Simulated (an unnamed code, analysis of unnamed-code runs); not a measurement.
# S adatom (on top) on monolayer BiS2, part 3 of 3

What does the S adatom (on top) do on monolayer BiS2: height, moment, energy and levels? Model: a cell of 36 host atoms with 1 S put in.

unnamed code; plane-wave PAW DFT, PBE, LDA and PBEsol; supercells relaxed in a periodic cell with vacuum, the primitive cell and the final single points with the Coulomb interaction cut along the normal.

So far. Step 6 (Energies and states on the vacuum scale): Under PBE at the first k-point of a 2×1×1 Γ-centred mesh, the highest filled state is spread over 3 of 37 atoms, and the lowest empty one, 0.79 eV above it, is spread over 32 of 37 atoms.

## 7. The same structures under LDA

Level of this step: plane-wave PAW DFT, LDA, Coulomb cut-off along the normal; single point of a defect in a monolayer on the structure relaxed with PBE; PAW set soft_1 (unnamed code).

LDA on the structures relaxed with PBE shows how much of the energy belongs to the functional at a fixed structure; lattice and atoms are not at rest under it.

Input file q0.point.lda/input.yaml:

```yaml
crystal:
  lattice:
    - [15.70679089, -0.23453604, 0.0]
    - [-3.04128349, 11.93544651, 0.0]
    - [0.0, 0.0, 38.0]
  atoms:
    - { symbol: Bi, position: [0.48957797, 0.3306867, 0.48831899] }
    - { symbol: Bi, position: [0.19953339, 0.23304502, 0.51227379] }
[... 9 atom lines left out ...]
    - { symbol: S, position: [0.38856756, 0.46575719, 0.5215838] }
[... 5 atom lines left out ...]
    - { symbol: S, position: [0.38856215, 0.79282332, 0.52166626] }
[... 7 atom lines left out ...]
    - { symbol: Bi, position: [0.70197309, 0.55922954, 0.51448301] }
[... 5 atom lines left out ...]
    - { symbol: Bi, position: [0.70206281, 0.90856141, 0.5145332] }
    - { symbol: S, position: [0.59309001, 0.69744961, 0.53942943] }
[... 3 atom lines left out ...]
    - { symbol: S, position: [0.53870928, 0.67845107, 0.58677275] }
  periodic: [true, true, false]
basis:
  ecutwfc: 420
  xc_grid: 2
hamiltonian:
  xc: lda
  pseudopotentials: { kind: paw, paw: { folder: soft_1 }, xc_functional: pbe }
kpoints:
  mp_grid: { grid: [2, 1, 1] }
scf:
  occupations: { method: fermi_dirac, width: 0.01 }
  max_iter: 60
output:
  forces: true
  eigenvalues: true
checkpoint:
  write: "../q0.point.lda.run"
  compress: false
  write_wavefunctions: false
  write_every: 100000
```

Started as:

```
> dft run input.yaml --threads 32 --pin off --max-ram 84787MiB --backend cuda --events-out ev --progress --plain --runs-dir out --max-vram 78GiB
```

Numbers of over 12 decimals in the logs are rounded to 6 here.

The program printed:

```text
[...]
Crystal: 37 atoms, lattice volume = 7096.662 Å³
Basis set: ecut = 420 eV, 138811 PW (Γ), exchange–correlation on 216×180×512 points (8 copies of the dense FFT grid, shifted against one another)
Bands: 202, of which v1, the nominal top of the filled ones, is band 165 counted from 1 (164 counted from 0)
[...]
k-points: 2
[...]
SCF iter   1: F=—  HF=-166805.136370 eV  |F-HF|=—  |Δ(HF+E_count)|=         —  Δρ=1.51e-2  dr2=3.22e1  ethr=3.10e-3  ⟨swp⟩=10.5  Hψ=2042  notcnv=0  defer=32
[...]
SCF iter  15: F=—  HF=-166796.163691 eV  |F-HF|=—  |Δ(HF+E_count)|=   7.79e-7  Δρ=1.30e-6  dr2=1.53e-7  ethr=2.69e-10  ⟨swp⟩=2.5  Hψ=527  notcnv=0  defer=63
SCF iter  16: F=-166796.163692 eV  HF=-166796.163691 eV  |F-HF|=8.30e-8  |Δ(HF+E_count)|=   1.10e-7  Δρ=6.16e-7  dr2=2.06e-8  ethr=3.03e-11  ⟨swp⟩=27.5  Hψ=2801  notcnv=0
SCF 1 converged in 16 iterations: F = -166796.163692 eV  dr2 = 2.06e-8
[...]
SCF converged after 16 iterations
Free energy (F): -166796.163692 eV
[...]
Fermi energy:    -5.004623 eV
[...]
--- Forces (eV/Å), atoms counted from 1 ---
[...]
--- Band table (eV) ---
[...]
```

Elapsed: 3.5 s, on 1 × NVIDIA GB200 with 32 threads of Arm Neoverse V2, shared host; peak memory 2.3 GiB.

Formation energy from total energies, with S (S12 rings, Pnnm; not the stable S8 form) as references:

| total moment (μB) | formation energy (eV) |
| --- | --- |
| 0 | 1.15 |
| 2 | 2.03 |

At the limits that the elements set: 1.41 eV (Bi-rich) and 1.15 eV (S-rich); other compounds of these elements are not counted.

Against PBE the formation energy goes from 1.16 to 1.15 eV.

## 8. The same structures under PBEsol

PBEsol on the structures relaxed with PBE shows how much of the energy belongs to the functional at a fixed structure; lattice and atoms are not at rest under it.

q0.point.pbesol/input.yaml, as its differences from q0.point.lda/input.yaml of step 7:

```diff
@@ -24,3 +24,3 @@
 hamiltonian:
-  xc: lda
+  xc: pbesol
   pseudopotentials: { kind: paw, paw: { folder: soft_1 }, xc_functional: pbe }
@@ -35,3 +35,3 @@
 checkpoint:
-  write: "../q0.point.lda.run"
+  write: "../q0.point.pbesol.run"
   compress: false
```

The program printed:

```text
[...]
Crystal: 37 atoms, lattice volume = 7096.662 Å³
Basis set: ecut = 420 eV, 138811 PW (Γ), exchange–correlation on 216×180×512 points (8 copies of the dense FFT grid, shifted against one another)
Bands: 202, of which v1, the nominal top of the filled ones, is band 165 counted from 1 (164 counted from 0)
[...]
k-points: 2
[...]
SCF iter   1: F=—  HF=-169071.272083 eV  |F-HF|=—  |Δ(HF+E_count)|=         —  Δρ=1.50e-2  dr2=3.19e1  ethr=3.10e-3  ⟨swp⟩=10.5  Hψ=2032  notcnv=0  defer=35
[...]
SCF iter   2: F=—  HF=-169064.288111 eV  |F-HF|=—  |Δ(HF+E_count)|=    6.98e0  Δρ=7.85e-3  dr2=1.08e1  ethr=3.10e-3  ⟨swp⟩=5.0  Hψ=1044  notcnv=0  defer=63
[...]
SCF iter  14: F=—  HF=-169062.628606 eV  |F-HF|=—  |Δ(HF+E_count)|=   1.38e-7  Δρ=1.10e-6  dr2=3.98e-7  ethr=3.03e-11  ⟨swp⟩=26.5  Hψ=2892  notcnv=0
SCF iter  15: F=-169062.628606 eV  HF=-169062.628606 eV  |F-HF|=6.05e-9  |Δ(HF+E_count)|=   6.96e-9  Δρ=3.99e-7  dr2=1.55e-8  ethr=3.03e-11  ⟨swp⟩=3.0  Hψ=1456  notcnv=0
SCF 1 converged in 15 iterations: F = -169062.628606 eV  dr2 = 1.55e-8
[...]
SCF converged after 15 iterations
Free energy (F): -169062.628606 eV
[...]
Fermi energy:    -4.783712 eV
[...]
--- Forces (eV/Å), atoms counted from 1 ---
[...]
--- Band table (eV) ---
[...]
```

Elapsed: 3.4 s, on 1 × NVIDIA GB200 with 32 threads; peak memory 2.2 GiB.

Formation energy from total energies, with S (S12 rings, Pnnm; not the stable S8 form) as references:

| total moment (μB) | formation energy (eV) |
| --- | --- |
| 0 | 1.13 |
| 2 | 1.95 |

At the limits that the elements set: 1.47 eV (Bi-rich) and 1.13 eV (S-rich); other compounds of these elements are not counted.

Against PBE the formation energy goes from 1.16 to 1.13 eV.

## 9. Summary of results

| Item | Value |
| --- | --- |
| valence top of the perfect sheet below vacuum | 5.72 eV |
| gap of the perfect sheet (PBE), on this mesh alone | 1.49 eV |
| largest displacement, common shift taken out | 0.73 Å |
| height of the adatom over the sheet's highest atom | 1.70 Å |
| shortest bond of the adatom | S 1.98 Å |
| formation energy, elements as references (PBE) | 1.16 eV |
| formation energy, elements as references (LDA) | 1.15 eV |
| formation energy, elements as references (PBEsol) | 1.13 eV |
| moment of the lowest state among those obtained | 0 μB |

What this shows: Under PBE the neutral adatom costs 1.16 eV against the perfect sheet and the elements' reference phases, lowest with the moment held at 0 μB; the state with 2 μB lies 0.81 eV higher. The two ended in unlike structures (atoms up to 2.9 Å apart), and neither moment was tried on the other's structure, so this difference is not that of the spin alone. A positive value against the bulk element means that adatoms would rather gather into the element's own phase than spread over the sheet. Across PBE, LDA and PBEsol the formation energy spans 0.03 eV on one structure. Keep in mind: the images lie 12.3 Å apart in the plane; semilocal functionals make the gap too small and spread bound carriers; Kohn–Sham levels are not transition levels, and excitons, strong in sheets, are left out; spin–orbit coupling, which matters for the heavy atoms here, is left out; a free-standing sheet, no substrate.

[Logs are printed without paths, hosts, clocks, repeated set-up lines and the standing remarks that a program may print on its own settings, such as how far it seeks lower states.]

[Hosts, paths, dates, database ids (printed as entryN), source tags and the programs' standing remarks are cut or masked in the printed files.]

[Maps of the electrostatic potential energy from the unnamed code leave out the sawtooth potential of an applied field or a dipole correction, so their vacuum need not be flat.]
